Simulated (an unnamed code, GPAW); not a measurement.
**Accuracy in the optics of TiBr2 (model structure)**

Settings are changed, step by step, from a base run on TiBr2 (model structure). The structure is a model built here, which may or may not match a known phase. The cell is first relaxed with the unnamed code.

Method: DFT, LDA, plane-wave PAW (GPAW data sets), scalar-relativistic, RPA, optical limit, in GPAW 26.7.0.

## 1. The starting structure

The cell holds 3 atoms: 2 Br and 1 Ti. Its edges and angles: a = 3.559 Å, b = 3.559 Å, c = 30.302 Å, α = 90.0°, β = 90.0°, γ = 120.0°. All I replaced by Br in a single layer of TiI2. Vacuum lies along c. The height across the vacuum is the one that the program set for its solve, not the one typed.

## 2. Relaxation

Spectra hang on bond lengths, so the cell is first brought to its minimum.

This step: DFT, LDA, plane-wave PAW, default files, scalar-relativistic, relaxation (unnamed code).

input.yaml

```yaml
crystal:
  lattice:
    - [3.559008295, 2.9e-09, 0.0]
    - [-1.77950415, 3.0821915943, 0.0]
    - [0.0, 0.0, 19.52650579]
  atoms:
    - { symbol: Br, position: [0.0, 0.0, 0.58324962] }
    - { symbol: Br, position: [0.6666666667, 0.3333333333, 0.41675038] }
    - { symbol: Ti, position: [0.3333333333, 0.6666666667, 0.5] }
  periodic: [true, true, false]
kpoints:
  mp_grid: { grid: [7, 7, 1] }
scf:
  occupations: { method: fermi_dirac, width: 0.05 }
hamiltonian:
  xc: lda
output:
  forces: true
  stress: true
relax:
  f_tol: 0.02
  max_steps: 50
  cell: {}
```

Command:

```bash
$ dft run input.yaml --threads 1 --pin off --max-ram 4096MiB --backend cpu --events-out ev --progress --plain --runs-dir out
```

Numbers of over 12 decimals in the logs are rounded to 6 here.

The log of the run:

```text
[...]
F+E_penalty+E_count = -7841.33823799 eV   max|allowed force component| = 2.793e-4 eV/Å   (the final SCF, on the basis selected at the relaxed cell)
  cell:  # Å, volume = 298.3259 Å³
    - [3.371650, 2.741058140083876e-9, 0]
    - [-1.685825, 2.919934, 0]
    - [0, 0, 30.302297]
  atoms:
    - { symbol: Br, position: [0, 0, 0.377334] }
    - { symbol: Br, position: [0.666667, 0.333333, 0.267056] }
    - { symbol: Ti, position: [0.333333, 0.666667, 0.322195] }
[key lines of the parts left out:]
SCF converged after 7 iterations
Free energy (F): -7841.338238 eV
Fermi energy:    -3.949007 eV
P = ½ c Tr σ = -0.0162 N/m
```

Elapsed: 13 s, on 1 thread of Arm Neoverse V2, shared host; peak memory 0.43 GiB.

With the open boundary the program solves in a cell lengthened to 30.3 Å along the normal; volumes below are of that cell.

The steps of the relaxation:

```tsv
step	energy less that of the first step (eV)	largest force component (eV/Å)	volume (Å³)
1	0.0000	0.3520	332.40
2	-0.1021	0.1959	311.97
3	-0.1224	0.0791	291.79
4	-0.1280	0.0096	299.60
5	-0.1283	0.0004	298.33
6*	-0.1268	0.0003	298.33
```

Relaxation steps marked * repeat the geometry before them on a plane-wave basis chosen anew for their cell, so energy and pressure can jump there.

The run keeps the 12 symmetry operations that it works with, so distortions that break them were not tested.

```tsv
cell as run	before	after	change
a (Å)	3.559	3.372	-5.3 %
b (Å)	3.559	3.372	-5.3 %
```

The atoms that moved most (Å, along periodic axes as changes of fractional coordinates times the final cell, across vacuum about the mean position):

```tsv
atom	dx	dy	dz	length
Br1	0.000	0.000	0.045	0.045
Br2	0.000	0.000	-0.045	0.045
```

The relaxed structure:

```xyz
3
Lattice="3.3716 0.0000 0.0000 -1.6858 2.9199 0.0000 0.0000 0.0000 30.3023" Properties=species:S:1:pos:R:3
Br    0.0000    0.0000   11.4341
Br    1.6858    0.9733    8.0924
Ti    0.0000    1.9466    9.7633
```

The relaxation ends with a largest force component of 2.8e-4 eV/Å.

## 3. Ground state

The self-consistent density comes first; it also tells whether there is a gap, which decides the occupations and the need for a Drude term.

This step: DFT, LDA, plane-wave PAW (GPAW data sets), scalar-relativistic, ground state (GPAW 26.7.0).

The cell differs from the one that the last finished run ended in (c 30.302 → 19.527 Å).

gs.py

```python
from ase import Atoms
from ase.dft.bandgap import bandgap
from gpaw import GPAW, PW, FermiDirac

atoms = Atoms(['Br', 'Br', 'Ti'],
              cell=[[3.371649505783, 0.000000002736, 0.000000000000],
                    [-1.685824755260, 2.919934123297, 0.000000000000],
                    [0.000000000000, 0.000000000000, 19.526505790000]],
              scaled_positions=[[0.000000000000, 1.000000000000, 0.585567240000],
                                [0.666666666667, 0.333333333333, 0.414432760000],
                                [0.333333333333, 0.666666666667, 0.500000000000]],
              pbc=[True, True, False])
atoms.calc = GPAW(mode=PW(450), xc='LDA', kpts={'size': (8, 8, 1), 'gamma': True},
                  occupations=FermiDirac(0.05), maxiter=150, txt='gs.txt')
print('energy (eV)', atoms.get_potential_energy())
print('Fermi level (eV)', atoms.calc.get_fermi_level())
print('valence electrons', atoms.calc.get_number_of_electrons())
print('gap (eV)', bandgap(atoms.calc, output=None)[0])
print('direct gap (eV)', bandgap(atoms.calc, direct=True, output=None)[0])
atoms.calc.write('gs.gpw')
```

Command:

```bash
$ OMP_NUM_THREADS=1 python gs.py
```

The log of the run:

```text
__  _  _
 | _ |_)|_||  |
 |__||  | ||/\| - 26.7.0

Versions:
  Python: 3.12.14
  ASE:    3.29.0
  Numpy:  2.5.5
  Scipy:  1.18.1
  Libxc:  7.0.0

Input parameters:
  mode=PW(ecut=450.000000),
  kpts=MonkhorstPack(size=(8, 8, 1), gamma=True),
  maxiter=150,
  occupations=Occupations(name='fermi-dirac', width=0.05, fixmagmom=False),
  xc=XC(name='LDA')

Diagonalizing LCAO Hamiltonian
Converting LCAO to pw mode

[...]
|          0 |       -57.321 |     2.000 |
|        ... |               |           |
|          5 |       -17.599 |     2.000 |
|          6 |        -7.421 |     2.000 |
[...]
|         18 |         3.137 |     0.000 |
|         19 |         3.690 |     0.000 |

No gap
No difference between direct/indirect transitions
vacuum-level: 3.654  # V

--- standard output ---
energy (eV) -14.960447
Fermi level (eV) -0.261172
valence electrons 26.0
gap (eV) 0.0
direct gap (eV) 0.0
[key lines of the parts left out:]
Converged in 13 steps
Free energy:     -14.973440
dipole moment: (-6.689123, -11.588658, -0.000029)  # |e|*Ang
```

This run has no spin polarisation, although Ti can carry a moment.

Read-outs, printed or worked out from the files:

| Quantity | Value |
| --- | --- |
| energy | -14.96 eV |
| Fermi energy | -0.2612 eV |
| electrons | 26 |

There are states at the Fermi level within the smearing, so the occupations stay smeared and the carriers get a Drude term.

## 4. Bands for the response

The response needs many more empty bands than the density does.

This step: DFT, LDA, plane-wave PAW (GPAW data sets), scalar-relativistic, bands at fixed density (GPAW 26.7.0).

nscf.py

```python
from ase.dft.bandgap import bandgap
from gpaw import GPAW, FermiDirac

calc = GPAW('gs.gpw').fixed_density(kpts={'size': (30, 30, 1), 'gamma': True}, nbands=54, convergence={'bands': 48},
                                    occupations=FermiDirac(0.05), txt='nscf.txt')
print('gap (eV)', bandgap(calc, output=None)[0])
print('direct gap (eV)', bandgap(calc, direct=True, output=None)[0])
print('top band over the Fermi level (eV)', min(calc.get_eigenvalues(kpt=k)[47] for k in range(len(calc.get_ibz_k_points()))) - calc.get_fermi_level())
calc.write('full.gpw', mode='all')
```

Command:

```bash
$ OMP_NUM_THREADS=1 python nscf.py
```

The log of the run:

```text
Diagonalizing LCAO Hamiltonian
Converting LCAO to pw mode
convergence criteria:
- Maximum integral of absolute [eigenst]ate change: 4e-08 eV^2 / valence electron
maximum number of iterations: 150

SCF iterations
|iter     |      energy | eigst |  dens |
|iter:   1||             | +3.40 |       |
|iter:   2||             | +2.02 |       |
|iter:   3||             | +1.09 |       |
[...]
|iter:  14||             | -6.89 |       |
|iter:  15||             | -7.27 |       |
|iter:  16||             | -7.56c|       |
SCF steps: 16
  __  _  _
 | _ |_)|_||  |
 |__||  | ||/\| - 26.7.0

Versions:
  Python: 3.12.14
  ASE:    3.29.0
  Numpy:  2.5.5
  Scipy:  1.18.1
  Libxc:  7.0.0

Input parameters:
  mode=PW(ecut=450.000000),
  convergence={'bands': 48},
  gpts=array([18, 18, 96]),
  kpts=MonkhorstPack(size=(30, 30, 1), gamma=True),
  maxiter=150,
  nbands=54,
  occupations=Occupations(name='fermi-dirac', width=0.05, fixmagmom=False),
  parallel={},
  xc=XC(name='LDA')

--- standard output ---
gap (eV) 0.0
direct gap (eV) 0.0
top band over the Fermi level (eV) 16.042055
```

## 5. Dielectric function, RPA

Local fields let the induced charge screen the field inside the cell, which as a rule lowers ε, most along directions where the density is uneven.

This step: DFT, LDA, plane-wave PAW (GPAW data sets), scalar-relativistic, RPA, optical limit (GPAW 26.7.0).

df.py

```python
from gpaw.response.df import DielectricFunction

df = DielectricFunction('full.gpw', frequencies={'type': 'nonlinear', 'domega0': 0.03, 'omega2': 8},
                        ecut=50,
                        eta=0.15,
                        nbands=48,
                        truncation='2D',
                        rate=0.05,
                        txt='df.txt')
for direction in ['x', 'z']:
    df.get_polarizability(xc='RPA', direction=direction, filename=f'df_{direction}.csv')
```

Command:

```bash
$ OMP_NUM_THREADS=1 python df.py
```

The log of the run:

```text
Using integrator: PointIntegrator
NonLinearFrequencyDescriptor(from 0.000 to 77.986 eV, 517 points)
Nonperiodic BCs:  [False False  True]
Using integrator: PointIntegrator
NonLinearFrequencyDescriptor(from 0.000 to 77.986 eV, 517 points)
Nonperiodic BCs:  [False False  True]
Using integrator: PointIntegrator

Calculating chi0 body with:
    Ground state adapter containing:
    Number of spins: 1
    Number of kpoints: 900
    Number of irreducible kpoints: 91
    Number of completely occupied states: 12
    Number of partially occupied states: 15

[...]
Integral kind: spectral function wings

Calculating drude chi0 with:
    Number of frequency points:517
    Plasma frequency decay rate: 0.05 eV

    Ground state adapter containing:
    Number of spins: 1
    Number of kpoints: 900
    Number of irreducible kpoints: 91
    Number of completely occupied states: 12
    Number of partially occupied states: 15

Symmetries of q_c:
    Direct symmetries (Uq -> q): 6
    Indirect symmetries (TUq -> q): 6
In total 12 allowed symmetries.

91 groups of equivalent kpoints. 89.888889% reduction.

Integral kind: intraband
Plasma frequency:
[[2.15+0.j 0.  -0.j 0.  -0.j]
 [0.  -0.j 2.15+0.j 0.  -0.j]
 [0.  -0.j 0.  -0.j 0.01-0.j]]
```

This step gave:

- strongest absorbance peak: 10.20 eV
- peak absorbance: 12.50 %

Table of absorbance of the free sheet, E ∥ x by photon energy; read off at these points:

```tsv
photon energy (eV)	absorbance of the free sheet, E ∥ x (%)
0.50	7.17
1.00	2.45
1.50	1.40
2.00	1.01
2.50	1.04
3.00	1.62
3.50	1.19
4.00	1.54
4.50	3.78
5.00	5.68
5.50	9.45
6.00	9.70
6.28	9.88
6.50	9.32
7.00	7.77
7.50	6.31
8.00	9.63
8.27	11.6
8.50	11.1
9.00	10.4
9.50	9.32
10.00	11.4
10.17	12.5
10.50	10.5
11.00	9.27
11.50	9.38
11.79	10.2
12.00	10.0
12.50	8.63
13.00	9.04
13.50	9.57
14.00	9.26
14.31	9.80
14.50	9.60
15.00	7.96
15.50	6.90
16.00	6.35
```

## 6. Fewer bands

The geometry of step 5 again, with the band count changed.

How many empty bands does the window need?

df.py, as its differences from that of step 5:

```diff
@@ -5,3 +5,3 @@
                         eta=0.15,
-                        nbands=48,
+                        nbands=24,
                         truncation='2D',
@@ -9,3 +9,3 @@
                         txt='df.txt')
-for direction in ['x', 'z']:
+for direction in ['x']:
     df.get_polarizability(xc='RPA', direction=direction, filename=f'df_{direction}.csv')
```

Command:

```bash
$ OMP_NUM_THREADS=1 python df.py
```

The log of the run:

```text
Using integrator: PointIntegrator
NonLinearFrequencyDescriptor(from 0.000 to 65.973 eV, 499 points)
Nonperiodic BCs:  [False False  True]
Using integrator: PointIntegrator
NonLinearFrequencyDescriptor(from 0.000 to 65.973 eV, 499 points)
Nonperiodic BCs:  [False False  True]
Using integrator: PointIntegrator

Calculating chi0 body with:
    Ground state adapter containing:
    Number of spins: 1
    Number of kpoints: 900
    Number of irreducible kpoints: 91
    Number of completely occupied states: 12
    Number of partially occupied states: 15

[...]
Integral kind: spectral function wings

Calculating drude chi0 with:
    Number of frequency points:499
    Plasma frequency decay rate: 0.05 eV

    Ground state adapter containing:
    Number of spins: 1
    Number of kpoints: 900
    Number of irreducible kpoints: 91
    Number of completely occupied states: 12
    Number of partially occupied states: 15

Symmetries of q_c:
    Direct symmetries (Uq -> q): 6
    Indirect symmetries (TUq -> q): 6
In total 12 allowed symmetries.

91 groups of equivalent kpoints. 89.888889% reduction.

Integral kind: intraband
Plasma frequency:
[[2.15+0.j 0.  -0.j 0.  -0.j]
 [0.  -0.j 2.15+0.j 0.  -0.j]
 [0.  -0.j 0.  -0.j 0.01-0.j]]
```

The runs together. Table of absorbance of the free sheet by photon energy; read off at these points:

```tsv
photon energy (eV)	base run (%)	fewer bands (%)
0.50	7.17	7.16
1.00	2.45	2.45
1.50	1.40	1.40
2.00	1.01	1.00
2.50	1.04	1.05
3.00	1.62	1.65
3.50	1.19	1.20
4.00	1.54	1.55
4.50	3.78	3.82
5.00	5.68	5.74
5.50	9.45	9.51
6.00	9.70	-
6.28	9.88	-
6.50	9.32	-
7.00	7.77	-
7.50	6.31	-
8.00	9.63	-
8.27	11.6	-
8.50	11.1	-
9.00	10.4	-
9.50	9.32	-
10.00	11.4	-
10.17	12.5	-
10.50	10.5	-
11.00	9.27	-
11.50	9.38	-
11.79	10.2	-
12.00	10.0	-
12.50	8.63	-
13.00	9.04	-
13.50	9.57	-
14.00	9.26	-
14.31	9.80	-
14.50	9.60	-
15.00	7.96	-
15.50	6.90	-
16.00	6.35	-
```

## 7. Tetrahedron sum

Another way to do the sum over the zone.

df.py, as its differences from that of step 6:

```diff
@@ -5,4 +5,5 @@
                         eta=0.15,
-                        nbands=24,
+                        nbands=48,
                         truncation='2D',
+                        integrationmode='tetrahedron integration',
                         rate=0.05,
```

Command:

```bash
$ OMP_NUM_THREADS=1 python df.py
```

The log of the run:

```text
Using integrator: TetrahedronIntegrator
NonLinearFrequencyDescriptor(from 0.000 to 77.986 eV, 517 points)
Nonperiodic BCs:  [False False  True]
Using integrator: TetrahedronIntegrator
NonLinearFrequencyDescriptor(from 0.000 to 77.986 eV, 517 points)
Nonperiodic BCs:  [False False  True]
Using integrator: TetrahedronIntegrator

Calculating chi0 body with:
    Ground state adapter containing:
    Number of spins: 1
    Number of kpoints: 900
    Number of irreducible kpoints: 91
    Number of completely occupied states: 12
    Number of partially occupied states: 15

[...]
In total 12 allowed symmetries.

91 groups of equivalent kpoints. 89.888889% reduction.

Calculating drude chi0 with:
    Number of frequency points:517
    Plasma frequency decay rate: 0.05 eV

    Ground state adapter containing:
    Number of spins: 1
    Number of kpoints: 900
    Number of irreducible kpoints: 91
    Number of completely occupied states: 12
    Number of partially occupied states: 15

Symmetries of q_c:
    Direct symmetries (Uq -> q): 6
    Indirect symmetries (TUq -> q): 6
In total 12 allowed symmetries.

91 groups of equivalent kpoints. 89.888889% reduction.

Plasma frequency:
[[2.22-0.j 0.  -0.j 0.  -0.j]
 [0.  -0.j 2.22+0.j 0.  +0.j]
 [0.  +0.j 0.  +0.j 0.01+0.j]]
```

Read-outs, printed or worked out from the files:

```
strongest absorbance peak : 10.15 eV
peak absorbance           : 12.47 %
```

The tetrahedron sum gives smoother curves; where it departs from the point sum, at least one of the two isn't converged on this mesh.

The runs together. The absorbance of the free sheet by photon energy; read off at these points:

```tsv
photon energy (eV)	base run (%)	tetrahedron sum (%)
0.50	7.17	7.09
1.00	2.45	2.53
1.50	1.40	1.37
2.00	1.01	0.977
2.50	1.04	1.03
3.00	1.62	1.71
3.50	1.19	1.28
4.00	1.54	1.67
4.50	3.78	4.05
5.00	5.68	5.95
5.50	9.45	10.1
5.71	9.77	10.2
6.00	9.70	10.0
6.28	9.88	10.1
6.50	9.32	9.61
7.00	7.77	7.57
7.50	6.31	6.14
8.00	9.63	9.13
8.27	11.6	11.5
8.50	11.1	11.5
9.00	10.4	10.7
9.50	9.32	9.67
10.00	11.4	11.6
10.17	12.5	12.5
10.50	10.5	10.5
11.00	9.27	9.22
11.50	9.38	9.62
11.79	10.2	10.4
12.00	10.0	10.2
12.50	8.63	8.72
13.00	9.04	9.01
13.50	9.57	9.91
14.00	9.26	9.46
14.31	9.80	10.1
14.50	9.60	9.98
15.00	7.96	7.77
15.50	6.90	6.94
16.00	6.35	6.55
```

The strongest peak goes from 10.2 to 10.1 eV.

## 8. Local-field cutoff, 130 eV

The size of the dielectric matrix is changed.

df.py

```python
from gpaw.response.df import DielectricFunction

df = DielectricFunction('full.gpw', frequencies={'type': 'nonlinear', 'domega0': 0.03, 'omega2': 8},
                        ecut=130,
                        eta=0.15,
                        nbands=48,
                        truncation='2D',
                        rate=0.05,
                        txt='df.txt')
for direction in ['z']:
    df.get_polarizability(xc='RPA', direction=direction, filename=f'df_{direction}.csv')
```

Command:

```bash
$ OMP_NUM_THREADS=1 python df.py
```

The log of the run:

```text
Using integrator: PointIntegrator
NonLinearFrequencyDescriptor(from 0.000 to 77.986 eV, 517 points)
Nonperiodic BCs:  [False False  True]
Using integrator: PointIntegrator
NonLinearFrequencyDescriptor(from 0.000 to 77.986 eV, 517 points)
Nonperiodic BCs:  [False False  True]
Using integrator: PointIntegrator

Calculating chi0 body with:
    Ground state adapter containing:
    Number of spins: 1
    Number of kpoints: 900
    Number of irreducible kpoints: 91
    Number of completely occupied states: 12
    Number of partially occupied states: 15

    Linear response parametrization:
    q_c: [0.0, 0.0, 0.0]
    Number of frequency points: 517
    Planewave cutoff: 130.0
    Number of bands: 48
    Number of planewaves: 655
    Broadening (eta): 0.15

Integrating chi0 body.

Symmetries of q_c:
    Direct symmetries (Uq -> q): 6
    Indirect symmetries (TUq -> q): 6
In total 12 allowed symmetries.

91 groups of equivalent kpoints. 89.888889% reduction.

Integral kind: spectral function
```

The run ended with an error.

## 9. Results

| Item | Value |
| --- | --- |
| strongest absorbance peak | 10.2 eV |
| peak absorbance | 12.5 % |

**Reading.** In the base run the highest peak of the absorbance, the carriers’ rise at the lowest energies apart, is 12.5 % of normally incident light, at 10.20 eV (E ∥ x, up to 16 eV). The carriers' damping of 0.05 eV is typed, not computed; it shapes the response at the lowest energies. The run has no spin polarisation; magnetic order or correlation, untested here, could change the spectrum. The sum runs over mesh points, so small or evenly spaced maxima can still be ripples of the mesh. The curves end at 16 eV, about where the summed bands run out. GPAW gives the polarisability directly, with the Coulomb interaction cut off across the sheet. In this version of GPAW the matrix elements of the optical limit are incomplete, which can lower ε − 1 by up to a tenth where first-row anions or d states rule, and shift it by more in d metals. GPAW's carrier term has the form −ωp²/(ω + i·rate)², which damps like twice the rate and fails at low energy, so the curves leave the lowest energies out. Besides steps told in other documents, this task had 1 step that the program refused or didn't finish; those not told in a step above aren't shown.

[Machine, clock and banner lines and Python warnings are left out of the logs.]

[Logs are printed without paths, hosts, clocks, repeated set-up lines and the standing remarks that a program may print on its own settings, such as how far it seeks lower states.]

[Hosts, paths, dates, database ids (printed as entryN), source tags and the programs' standing remarks are cut or masked in the printed files.]
